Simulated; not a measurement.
# Lattice dynamics of FeSi2 (Linzhiite, P4/mmm), part 2 of 3

Task: relax FeSi2 (Linzhiite, P4/mmm), then find its harmonic phonons.

DFT PBEsol, scalar-relativistic, plane waves, PAW.

So far: The starting structure; Bringing the structure to rest. The relaxed cell has a = 2.676, c = 5.106 Å (conventional setting).

## 3. Relaxing to small forces for the phonons

Phonons need a cell at rest on their own settings, so the relaxation is repeated with tight tolerances on forces and stress on the k mesh and occupations of the first response run.

input.yaml

```yaml
crystal:
  lattice:
    - [2.6764241617, 0.0, 0.0]
    - [0.0, 2.6764241617, 0.0]
    - [0.0, 0.0, 5.1064670481]
  atoms:
    - { symbol: Fe, position: [0.0, 0.0, 0.0] }
    - { symbol: Si, position: [0.5, 0.5, 0.2718813017] }
    - { symbol: Si, position: [0.5, 0.5, 0.7281186983] }
kpoints:
  mp_grid: { grid: [20, 20, 10] }
hamiltonian:
  xc: pbesol
scf:
  occupations: { method: methfessel_paxton, width: 0.2 }
output:
  forces: true
  stress: true
  eigenvalues: true
relax:
  adjacent_minimum: "off"
  f_tol: 0.001
  max_steps: 60
  cell: { stress_tol: 0.01 }
```

The run is started by

```bash
$ dft run input.yaml --threads 4 --pin off --max-ram 14336MiB --backend cpu --events-out ev --progress --plain --runs-dir out
```

Numbers of over 12 decimals in the logs are rounded to 6 here.

The program printed:

```text
[...]
Crystal: 3 atoms, lattice volume = 36.579 Å³
Basis set: ecut = 420 eV, 741 PW (Γ), exchange–correlation on 36×36×72 points (8 copies of the dense FFT grid, shifted against one another)
Bands: 16, of which v1, the nominal top of the filled ones, is band 12 counted from 1 (11 counted from 0)
Symmetry: 16 space group operations
[...]
k-points: 396 of 4000
[...]
k-point 395: bands = [... 8 lower, 11.1218, 11.1218, 12.6056, 14.6241, 14.7966, 14.7966, 15.5381, 17.3616]
--- Relaxed structure (3 steps of the walk, 3 accepted, 1 SCFs on fresh bases) ---
[...]
cell:  # Å, volume = 36.5702 Å³
    - [2.676034, 0, 0.0]
    - [0, 2.676034, 0.0]
    - [0.0, 0.0, 5.106739]
  atoms:
    - { symbol: Fe, position: [0, 0, 0.0] }
    - { symbol: Si, position: [0.5, 0.5, 0.271923] }
    - { symbol: Si, position: [0.5, 0.5, 0.728077] }
[key lines of the parts left out:]
SCF converged after 7 iterations
Free energy (F): -5693.359899 eV
Fermi energy:    14.442813 eV
P = ⅓ Tr σ = -0.0023 GPa (-0.023 kbar)
```

Wall time 11 s (4 threads of Arm Neoverse V2, shared host); peak memory 0.52 GiB; 42 s of CPU time.

Little changed from the start: no atom moved by 0.005 Å and no cell edge by 0.1 %.

Numbers from this step:

- pressure: -0.002265 GPa

The largest force component left is 0.21 meV/Å and the pressure is -0.002 GPa, within the tolerances set. The cell now holds 12.19 Å³/atom.

## 4. Zone-centre response

The zone centre comes first: it holds the modes that light can see, as far as symmetry allows. No field response is asked, since the mesh shows no gap.

input.yaml, the sections that differ from step 3:

```yaml
crystal:
  lattice:
    - [2.6760339416, 0.0, 0.0]
    - [0.0, 2.6760339416, 0.0]
    - [0.0, 0.0, 5.1067393591]
  atoms:
    - { symbol: Fe, position: [0.0, 0.0, 0.0] }
    - { symbol: Si, position: [0.5, 0.5, 0.2719229069] }
    - { symbol: Si, position: [0.5, 0.5, 0.7280770931] }
output:
  eigenvalues: true
phonons:
  method: dfpt
# kpoints, hamiltonian, scf: as in step 3
# relax: removed
```

The program printed:

```text
zone centre: on kpoints.mp_grid the ground state, and the responses unless they are solved on pairs of k-points, stand on 726 of the mesh's 4000 k-points, reduced under 4 symmetry operations, with k and −k counted as one. Each operation leaves every solved displacement unchanged or reverses it
[...]
Crystal: 3 atoms, lattice volume = 36.570 Å³
Basis set: ecut = 420 eV, 733 PW (Γ), exchange–correlation on 36×36×72 points (8 copies of the dense FFT grid, shifted against one another)
Bands: 16, of which v1, the nominal top of the filled ones, is band 12 counted from 1 (11 counted from 0)
Symmetry: 16 space group operations
k-points: 726 of 4000 (irreducible under 4 space group operations, time reversal used)
[...]
SCF iter   1: F=—  HF=-5693.365573 eV  |F-HF|=—  |Δ(HF+E_count)|=         —  Δρ=1.27e-2  dr2=3.44e-2  ethr=1.77e-3  ⟨swp⟩=5.0  Hψ=58854  notcnv=0
[...]
SCF iter   8: F=-5693.359899 eV  HF=-5693.359899 eV  |F-HF|=5.46e-12  |Δ(HF+E_count)|=  2.38e-10  S|Δr|=    0.00e0  Δρ=1.70e-7  dr2=5.30e-12  ethr=1.00e-12  ⟨swp⟩=5.0  Hψ=62779  notcnv=0
SCF 1 converged in 8 iterations: F = -5693.359899 eV  dr2 = 5.30e-12
[...]
DFPT response loops at Γ: preconditioner auto → Kerker (q_TF=auto, 2.543 Å⁻¹) (partly filled bands, converged f_vac=0.000); β = 1.00, the filter's whole step (`scf.mixing.beta` (0.50) is not read by the response loops under this deck's `scf.mixing.preconditioner`; to damp them name `kerker` or `kerker_dos`, under which they read `scf.mixing.beta`, and type it under 1.00, their step now; both keys bind the ground state too); Broyden in place of MSR1
SCF converged after 8 iterations
[...]
Free energy (F): -5693.359899 eV
[...]
Internal energy: -5693.360315 eV  (E = F + TS)
E sigma→0 (E₀):  -5693.360003 eV
Entropy (-TS):   0.000416 eV (0.139 meV/atom)
Fermi energy:    14.442814 eV
[...]
--- Band table (eV; the first three rows and the last of 726) ---
  k-point 0: bands = [... 8 lower, 12.7417, 12.9104, 12.9104, 13.8099, 19.0194, 19.0194, 20.9600, 21.5729]
  k-point 1: bands = [... 8 lower, 12.7177, 12.9060, 12.9060, 13.8099, 19.0846, 19.0846, 20.2416, 21.4417]
  k-point 2: bands = [... 8 lower, 12.6361, 12.8943, 12.8943, 13.8101, 19.0841, 19.2759, 19.2759, 21.1915]
  k-point 725: bands = [... 8 lower, 11.1218, 11.1218, 12.6056, 14.6241, 14.7966, 14.7966, 15.5381, 17.3616]
--- Phonons (Γ-DFPT): 4 representative perturbations + reference, on 726 of 4000 k-points (Σ response iterations 17) ---
  k mesh reduced under 4 symmetry operations, with k and −k counted as one. Each operation leaves every solved displacement unchanged or reverses it
  ASR residual: 5.340e-5 → 0.000e0 eV/Å²; symmetrization residual: 2.039e-6 eV/Å²
  ASR residual per site (eV/Å²): 3.09e-5 5.34e-5 5.34e-5
  Γ frequencies (cm⁻¹): 0.00 0.00 0.00 228.17 228.17 291.01 291.01 362.31 559.50
  non-analytic LO–TO correction: not included (Born effective charges unavailable; polar crystals: no LO–TO splitting at Γ)
```

Elapsed: 45 s, on 4 threads; peak memory 1.6 GiB; 2.8 min of CPU time.

The column dr2 measures how far the density is from self-consistency, as an energy; F and HF (Harris–Foulkes) agree once it is small.

Numbers from this step:

```
sum-rule residual before enforcement                    : 5.34e-5 eV/Å²
point group                                             : 4/mmm
highest optical mode at the zone centre (no LO-TO term) : 559.5 cm⁻¹
lowest optical zone-centre mode                         : 228.2 cm⁻¹
```

Patterns of degenerate modes are one choice out of their space. The modes at Γ (shares of kinetic energy by element, %):

| mode | frequency (cm⁻¹) | symmetry | Fe % | Si % |
| --- | --- | --- | --- | --- |
| 1 | 0.0 | acoustic | 50 | 50 |
| 2 | 0.0 | acoustic | 50 | 50 |
| 3 | 0.0 | acoustic | 50 | 50 |
| 4 | 228.2 | Eg | 0 | 100 |
| 5 | 228.2 | Eg | 0 | 100 |
| 6 | 291.0 | Eu | 50 | 50 |
| 7 | 291.0 | Eu | 50 | 50 |
| 8 | 362.3 | A2u | 50 | 50 |
| 9 | 559.5 | A1g | 0 | 100 |

Displacements in mode 4 (228.2 cm⁻¹), the largest set to 1:
```
Fe1  0.00  0.00  0.00
Si2  1.00  0.08  0.00
Si3 -1.00 -0.08  0.00
```

Displacements in mode 7 (291.0 cm⁻¹), the largest set to 1:
```
Fe1  1.00  0.00  0.00
Si2 -0.99  0.00  0.00
Si3 -0.99  0.00  0.00
```

Before it was imposed, the acoustic sum rule was missed by 5.3e-5 eV/Å². Small misses are needed for a sound result but don't prove that mesh and cutoff are converged. The lowest optical mode is real, 228 cm⁻¹.

## 5. Phonons on a q mesh

Stability and thermal properties need the whole zone. Linear response on a 4×4×2 q mesh gives force constants as far as a supercell of that size would.

input.yaml: that of step 4 with these lines changed.

```diff
@@ -19 +19,9 @@
   method: dfpt
+  qmesh: [4, 4, 2]
+  temperatures: { t_max: 1000, t_step: 50 }
+  qpath:
+    path:
+      - [[0.0, 0.0, 0.0], [0.0, 0.5, 0.0], [0.5, 0.5, 0.0], [0.0, 0.0, 0.0], [0.0, 0.0, 0.5], [0.0, 0.5, 0.5], [0.5, 0.5, 0.5], [0.0, 0.0, 0.5]]
+      - [[0.0, 0.5, 0.0], [0.0, 0.5, 0.5]]
+      - [[0.5, 0.5, 0.0], [0.5, 0.5, 0.5]]
+    npoints: 10
```

The program printed:

```text
Warning: phonons: the dynamical matrix that this run interpolates holds no multipole term above the dipole-dipole one, and a site of this crystal is no centre of inversion, so its interpolated transverse optical and acoustic branches and sound speeds can stay off near Gamma, and the density of states and the thermodynamics with them. What a run solves at a wave vector of phonons.qpoints, Gamma apart, where the deck admits one, is free of this, and under fd what a larger phonons.supercell samples
[...]
Crystal: 3 atoms, lattice volume = 36.570 Å³
Basis set: ecut = 420 eV, 733 PW (Γ), exchange–correlation on 36×36×72 points (8 copies of the dense FFT grid, shifted against one another)
Bands: 16, of which v1, the nominal top of the filled ones, is band 12 counted from 1 (11 counted from 0)
Symmetry: 16 space group operations
k-points: 396 of 4000
[...]
SCF iter   1: F=—  HF=-5693.365580 eV  |F-HF|=—  |Δ(HF+E_count)|=         —  Δρ=1.27e-2  dr2=3.44e-2  ethr=1.77e-3  ⟨swp⟩=5.0  Hψ=32037  notcnv=0
[...]
SCF iter   8: F=-5693.359899 eV  HF=-5693.359899 eV  |F-HF|=6.37e-12  |Δ(HF+E_count)|=  1.86e-10  S|Δr|=    0.00e0  Δρ=1.80e-7  dr2=6.08e-12  ethr=1.00e-12  ⟨swp⟩=5.0  Hψ=34093  notcnv=0
SCF 1 converged in 8 iterations: F = -5693.359899 eV  dr2 = 6.08e-12
[...]
SCF iter   3: F=-5693.359899 eV  HF=-5693.359899 eV  |F-HF|=1.82e-12  |Δ(HF+E_count)|=  1.82e-12  S|Δr|=    0.00e0  Δρ=1.43e-7  dr2=8.37e-12  ethr=1.00e-12  ⟨swp⟩=1.7  Hψ=16941  notcnv=0
SCF 2 converged in 3 iterations: F = -5693.359899 eV  dr2 = 8.37e-12
phonons: the bands overlap, so this run is a metal and interpolates without the dipole-dipole term. If the crystal is really an insulator or semiconductor, its LO-TO splitting is missing
NSCF: frozen V_eff on 396 k-points
WARN: eigensolver did not converge in 47 slots of this pass, the one above among them; of largest residual over every band (k=297): 1 band(s) unlocked (lowest unlocked band 15, counted from 0; max residual 5.51e-3 eV among the unlocked bands, 5.51e-3 eV over every band); of lowest unlocked band (k=0): band 15
[...]
DFPT response loops at q = (0, 0, 0) (fractional): preconditioner auto → Kerker (q_TF=auto, 2.543 Å⁻¹) (partly filled bands, converged f_vac=0.000); β = 1.00, the filter's whole step (`scf.mixing.beta` (0.50) is not read by the response loops under this deck's `scf.mixing.preconditioner`; to damp them name `kerker` or `kerker_dos`, under which they read `scf.mixing.beta`, and type it under 1.00, their step now; both keys bind the ground state too); Broyden in place of MSR1
[...]
SCF converged after 8 iterations
[...]
Free energy (F): -5693.359899 eV
[...]
Internal energy: -5693.360315 eV  (E = F + TS)
E sigma→0 (E₀):  -5693.360003 eV
Entropy (-TS):   0.000416 eV (0.139 meV/atom)
Fermi energy:    14.442814 eV
[...]
--- Band table (eV; the first three rows and the last of 396) ---
  k-point 0: bands = [... 8 lower, 12.7417, 12.9104, 12.9104, 13.8099, 19.0194, 19.0194, 20.9600, 21.5729]
  k-point 1: bands = [... 8 lower, 12.7177, 12.9060, 12.9060, 13.8099, 19.0846, 19.0846, 20.2416, 21.4417]
  k-point 2: bands = [... 8 lower, 12.6361, 12.8943, 12.8943, 13.8101, 19.0841, 19.2759, 19.2759, 21.1915]
  k-point 395: bands = [... 8 lower, 11.1218, 11.1218, 12.6056, 14.6241, 14.7966, 14.7966, 15.5381, 17.3616]
--- Phonons (Γ-DFPT): 4 representative perturbations + reference (Σ response iterations 12) ---
  ASR residual: 5.115e-5 → 0.000e0 eV/Å²; symmetrization residual: 1.816e-6 eV/Å²
  ASR residual per site (eV/Å²): 4.84e-5 5.12e-5 5.12e-5
  Γ frequencies (cm⁻¹): 0.00 0.00 0.00 228.17 228.17 291.01 291.01 362.31 559.50
--- Phonons (arbitrary-q DFPT): 12 irreducible q on the 4×4×2 mesh ---
  q = [0.0000, 0.0000, 0.0000] (star 1, of the zone-centre solve; hermiticity 1.86e-7, symmetrization 5.35e-13): -0.00 -0.00 -0.00 228.17 228.17 291.01 291.01 362.31 559.50
  q = [0.0000, 0.0000, -0.5000] (star 1, 4 solved perturbations in 2244 linear systems a pass and spin channel, the states on 726 of 4000 k-point pairs; hermiticity 2.71e-6, symmetrization 2.50e-6): 103.14 103.14 229.76 229.76 237.72 281.99 281.99 358.35 529.41
  q = [0.0000, 0.2500, 0.0000] (star 4, 6 solved perturbations on 1320 of 4000 k-point pairs; hermiticity 2.85e-7, symmetrization 1.17e-14): 136.74 137.05 226.23 241.68 271.63 310.92 328.50 368.36 529.08
[...]
sum rule: each row above includes the acoustic sum rule's correction from the zone centre's row sums; it moved no ω² by more than (0.70 cm⁻¹)²
  mesh force constants: q→R imaginary residual 3.30e-18; ASR residual 5.115e-5 → 0.000e0 eV/Å²; symmetrization residual 2.132e-14 eV/Å²
  interpolated dispersion: 93 rows × 9 modes
  density of states and harmonic sums: on the 24×24×12 q-mesh, interpolated from the force constants of a 4×4×2 supercell (no non-analytic term)
  largest difference from the sums on the solved wave vectors: F 1.77e-2 eV, S 2.58e-5 and C_V 8.04e-6 eV/K
  zero-point energy: 0.169975 eV/cell   skipped modes (ω ≤ 0): 3   left out of the sums: 4.82e-5 of the cell's modes: C_V's classical limit lies that fraction below 3 k_B per atom; for a crystal, a wire or a layer, F and S can be off by more, and a phonons.interpolated_qmesh denser along its periods is the remedy for the sampling
```

The job ended after 11 min (4 threads; peak memory 3.6 GiB).

This step gave:

```
sum-rule residual before enforcement                       : 5.12e-5 eV/Å²
lowest frequency on the path                               : 0 cm⁻¹
highest frequency on the path or at a solved wavevector    : 559.5 cm⁻¹
mean frequency                                             : 304.7 cm⁻¹
Debye temperature (second moment)                          : 598 K
logarithmic mean frequency                                 : 286.1 cm⁻¹
lowest mode on the q mesh (acoustic modes at Γ apart)      : 103.1 cm⁻¹
zero-point energy per atom                                 : 56.66 meV
heat capacity at 300 K                                     : 20.72 J/(mol atoms K)
vibrational entropy at 300 K                               : 19.34 J/(mol atoms K)
edges of the widest gap between branches, on path and mesh : 422, 497.7 cm⁻¹
```

Frequencies (cm⁻¹) solved at each irreducible wavevector; negative means imaginary. Frequencies by wavevector, by row:

| q in reciprocal lattice units | star | mode 1 | mode 2 | mode 3 | mode 4 | mode 5 | mode 6 | mode 7 | mode 8 | mode 9 |
| --- | --- | --- | --- | --- | --- | --- | --- | --- | --- | --- |
| 0 0 0 | 1 | 0 | 0 | 0 | 228.2 | 228.2 | 291 | 291 | 362.3 | 559.5 |
| 0 0 -0.5 | 1 | 103.1 | 103.1 | 229.8 | 229.8 | 237.7 | 282 | 282 | 358.4 | 529.4 |
| 0 0.25 0 | 4 | 136.7 | 137.1 | 226.2 | 241.7 | 271.6 | 310.9 | 328.5 | 368.4 | 529.1 |
| 0 0.25 -0.5 | 4 | 153.8 | 193.2 | 219.8 | 225.4 | 267.7 | 320.8 | 357.6 | 377.6 | 513.6 |
| 0 -0.5 0 | 2 | 176.1 | 200.9 | 225.2 | 239.2 | 288.3 | 352.1 | 367.8 | 399.6 | 531 |
| 0 -0.5 -0.5 | 2 | 168.6 | 212 | 221 | 243.2 | 254.3 | 368.7 | 417.5 | 417.7 | 507.4 |
| 0.25 0.25 0 | 4 | 174.2 | 208.8 | 275.2 | 289 | 295.3 | 319.4 | 335 | 336.9 | 517.3 |
| 0.25 0.25 -0.5 | 4 | 167.8 | 212.7 | 254.3 | 291.5 | 311.9 | 339.5 | 354.9 | 357.9 | 499.2 |
| 0.25 -0.5 0 | 4 | 183.5 | 263.2 | 272.1 | 272.8 | 294.9 | 345.3 | 369.2 | 376.2 | 520.6 |
| 0.25 -0.5 -0.5 | 4 | 151.9 | 262.6 | 275.6 | 284.1 | 302.9 | 353.6 | 372.3 | 401.1 | 501.7 |
| -0.5 -0.5 0 | 1 | 180.8 | 285.2 | 286.3 | 286.3 | 319.6 | 319.6 | 391.8 | 391.8 | 521.8 |
| -0.5 -0.5 -0.5 | 1 | 128.7 | 273.4 | 273.4 | 326.8 | 332.6 | 332.6 | 392.7 | 392.7 | 506.4 |

(Part 2 of 3 ends here.)

[Logs are printed without paths, hosts, clocks, repeated set-up lines and the standing remarks that a program may print on its own settings, such as how far it seeks lower states.]

[Hosts, paths, dates, database ids (printed as entryN), source tags and the programs' standing remarks are cut or masked in the printed files.]
